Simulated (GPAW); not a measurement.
The K K edge of atom 2 in KAgF3 (Cmmm), with 8 F at 3.03 Å, 2 F at 3.09 Å and 2 F at 3.13 Å (distorted cuboctahedral, site symmetry mmm), was computed in 2 ways: excited-electron core hole (neutral cell) and no core hole. Program and functional: GPAW, LDA, Gaussian full width 0.9 eV up to 4 eV, rising linearly to 3.5 eV at 25 eV; cells of 5 and 20 atoms (the run without a hole in the smaller).

Each run is counted from its own lowest empty level or Fermi level and scaled to a mean of 1 over its first 20 eV.

```csv
E (eV),run 1,run 2
-2.0,0.00,0.00
-1.4,0.00,0.00
-0.8,0.00,0.00
-0.2,0.00,0.00
0.4,0.00,0.00
1.0,0.00,0.00
1.6,0.00,0.01
2.2,0.00,0.03
2.8,0.03,0.06
3.4,0.08,0.31
4.0,0.13,0.89
4.6,0.33,1.45
5.2,0.43,1.66
5.8,0.45,1.47
6.4,0.63,1.62
7.0,0.89,1.76
7.6,0.95,1.84
8.2,0.83,2.22
8.8,0.88,2.46
9.4,1.10,2.23
10.0,1.51,1.99
10.6,2.10,1.82
11.2,2.65,1.54
11.8,3.03,1.14
12.4,3.06,0.81
13.0,2.67,0.59
13.6,2.08,0.43
14.2,1.56,0.31
14.8,1.17,0.26
15.4,0.86,0.31
16.0,0.63,0.46
16.6,0.54,0.67
17.2,0.60,0.88
17.8,0.76,1.00
18.4,0.93,1.01
19.0,1.06,0.96
19.6,1.12,0.90
20.2,1.10,0.85
20.8,1.05,0.85
21.4,0.99,0.89
22.0,0.96,0.95
22.6,0.96,1.00
23.2,0.98,1.03
23.8,1.00,1.01
24.4,1.00,0.97
25.0,0.97,0.94
25.6,0.92,0.95
26.2,0.86,1.02
26.8,0.83,1.17
27.4,0.85,1.38
28.0,0.93,1.61
28.6,1.08,1.82
29.2,1.29,1.96
29.8,1.55,1.99
30.4,1.82,1.92
31.0,2.04,1.76
31.6,2.18,1.55
```

Which run is which?

Run 1: no core hole (area from −2 to 6 eV 0.8, main maxima 7.4 eV (0.97), 12.1 eV (3.10) and 19.7 eV (1.12)). Run 2: excited-electron core hole (neutral cell) (area from −2 to 6 eV 3.4, main maxima 5.1 eV (1.66), 8.8 eV (2.46), 23.3 eV (1.03) and 29.7 eV (1.99)). With each curve scaled to its own mean, the area from −2 to 6 eV with the hole is 3.4 against 0.8, and the centre of weight from −1 to 20 eV moves by -2.1 eV: the hole pulls the absorber's empty states down.

Run times and hardware (GPAW, LDA, KAgF3, cutoff 500 eV), all on 4 MPI ranks of Arm Neoverse V2, shared host:

| run | atoms | k-mesh | spectrum's k-mesh | empty bands | core hole | wall time |
| --- | --- | --- | --- | --- | --- | --- |
| SCF | 5 | 6×6×6 | – | – | – | 16 s |
| core-level spectrum | 5 | 8×8×8 | 5×5×5 | 51 | – | 44 s |
| core-level spectrum | 20 | 3×3×3 | 4×4×4 | 194 | XCH | 8.4 min |

[Banner, clock and machine lines of the logs are left out without a mark of their own.]

[Logs are printed without paths, hosts, clocks, repeated set-up lines and the standing remarks that a program may print on its own settings, such as how far it seeks lower states.]

[Hosts, paths, dates, database ids (printed as entryN), source tags and the programs' standing remarks are cut or masked in the printed files.]

[Lists of maxima count a maximum above −3 eV only where it reaches 4 % of the highest in the window and stands out from its surroundings by 2 % of it (1.5 % where it reaches 55 %); shoulders and weaker maxima are passed over, and of the rest the first, up to two pre-edge ones and the few strongest are named.]
